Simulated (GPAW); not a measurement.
Consider K2S (Cmcm).

```xyz
6
Lattice="2.5470 -4.3858 0.0000 2.5470 4.3858 0.0000 0.0000 0.0000 6.5294" Properties=species:S:1:pos:R:3 pbc="T T T"
K     0.0000    0.0000    3.2647
K     0.0000    0.0000    0.0000
K     2.5470   -1.3771    4.8971
K     2.5470    1.3771    1.6323
S     2.5470    1.3947    4.8971
S     2.5470   -1.3947    1.6323
```

Absorber: atom 3, with 1 S at 2.77 Å, 2 S at 3.02 Å and 2 S at 3.26 Å (distorted trigonal bipyramidal, site symmetry m2m). Method: GPAW, RPBE, full core hole (charged cell), 18-atom cell with 8.3 Å between holes, 3×3×3 k points, dipole transitions, Gaussian full width 0.9 eV up to 4 eV, rising linearly to 3.5 eV at 25 eV.

Question: Where do the maxima of the K K edge fall?

Main maxima up to 27 eV above the zero (height): 0.7 eV (0.78), 2.3 eV (1.51), 4.9 eV (1.09), 9.4 eV (1.19), 14.3 eV (1.25) and 21.6 eV (1.04). A K edge sees empty p states on the absorber. The total-energy difference plus the lowest empty eigenvalue puts the zero at 3624.56 eV. One term is added: -19.86 eV, since the hole is spin-paired here and a spin-polarised one costs that much less in the free atom (computed apart). The photon energy is then 3604.70 eV. The tabulated edge of the element is 3608.4 eV. The functional and the charged cell's background leave an error of a few eV in such absolute values.

The K K spectrum (energy from the lowest empty level; intensity scaled to a mean of 1 over the first 20 eV; polarised curves are means over the symmetry-equivalent atoms):

```
E (eV)  isotropic  ε ∥ x  ε ∥ y  ε ∥ z
  -2.0       0.00   0.00   0.00   0.00
  -1.4       0.00   0.00   0.00   0.00
  -0.8       0.00   0.00   0.00   0.00
  -0.2       0.07   0.08   0.13   0.00
   0.4       0.59   0.84   0.90   0.02
   1.0       0.68   1.04   0.93   0.08
   1.6       0.81   0.84   0.78   0.80
   2.2       1.49   1.28   0.86   2.32
   2.8       1.28   1.33   0.81   1.71
   3.4       1.12   1.21   0.93   1.21
   4.0       1.02   1.03   0.84   1.19
   4.6       1.05   1.22   0.84   1.09
   5.2       1.05   1.17   0.99   0.99
   5.8       0.71   0.63   0.78   0.73
   6.4       0.53   0.41   0.50   0.67
   7.0       0.70   0.54   0.56   1.00
   7.6       0.91   0.69   0.78   1.26
   8.2       0.99   0.78   0.96   1.24
   8.8       1.10   0.96   1.24   1.12
   9.4       1.19   1.13   1.49   0.94
  10.0       1.10   1.12   1.40   0.78
  10.6       0.99   1.01   1.21   0.73
  11.2       0.98   0.99   1.18   0.77
  11.8       1.02   1.06   1.19   0.82
  12.4       1.05   1.13   1.13   0.87
  13.0       1.09   1.23   1.10   0.95
  13.6       1.19   1.38   1.16   1.02
  14.2       1.25   1.50   1.23   1.02
  14.8       1.23   1.48   1.22   0.99
  15.4       1.16   1.30   1.09   1.08
  16.0       1.08   1.06   0.91   1.28
  16.6       1.02   0.84   0.75   1.47
  17.2       0.97   0.73   0.68   1.50
  17.8       0.93   0.73   0.70   1.36
  18.4       0.91   0.81   0.79   1.14
  19.0       0.93   0.91   0.91   0.97
  19.6       0.96   1.01   1.02   0.87
  20.2       1.00   1.07   1.10   0.83
  20.8       1.03   1.10   1.16   0.82
  21.4       1.04   1.11   1.19   0.83
  22.0       1.04   1.09   1.20   0.83
  22.6       1.02   1.05   1.19   0.82
  23.2       0.98   1.00   1.15   0.80
  23.8       0.94   0.94   1.10   0.79
  24.4       0.91   0.88   1.05   0.80
  25.0       0.89   0.84   1.02   0.81
  25.6       0.88   0.81   1.00   0.84
  26.2       0.89   0.81   0.99   0.88
  26.8       0.90   0.81   0.98   0.92
  27.4       0.91   0.82   0.96   0.96
  28.0       0.92   0.84   0.95   0.99
```

The crystal has 2 inequivalent K sites and not all are shown here, while a measurement adds them all. The mesh is coarse (0.30 Å⁻¹ between points), so small maxima may be mesh ripples. Lifetime broadening is put in by hand, and intensities beyond about 20 eV depend on it and on the partial waves. The structure is a published determination, not relaxed.

Measured cost of the runs behind these results (GPAW, RPBE, K2S, cutoff 430 eV), all on 4 MPI ranks of Arm Neoverse V2, shared host:

| run | atoms | k-mesh | spectrum's k-mesh | empty bands | core hole | wall time |
| --- | --- | --- | --- | --- | --- | --- |
| SCF | 6 | 6×6×4 | – | – | – | 19 s |
| core-level spectrum | 18 | 3×3×3 | 3×3×3 | 262 | FCH | 11 min |

[Banner, clock and machine lines of the logs are left out without a mark of their own.]

[Logs are printed without paths, hosts, clocks, repeated set-up lines and the standing remarks that a program may print on its own settings, such as how far it seeks lower states.]

[Hosts, paths, dates, database ids (printed as entryN), source tags and the programs' standing remarks are cut or masked in the printed files.]

[Lists of maxima count a maximum above −3 eV only where it reaches 4 % of the highest in the window and stands out from its surroundings by 2 % of it (1.5 % where it reaches 55 %); shoulders and weaker maxima are passed over, and of the rest the first, up to two pre-edge ones and the few strongest are named.]
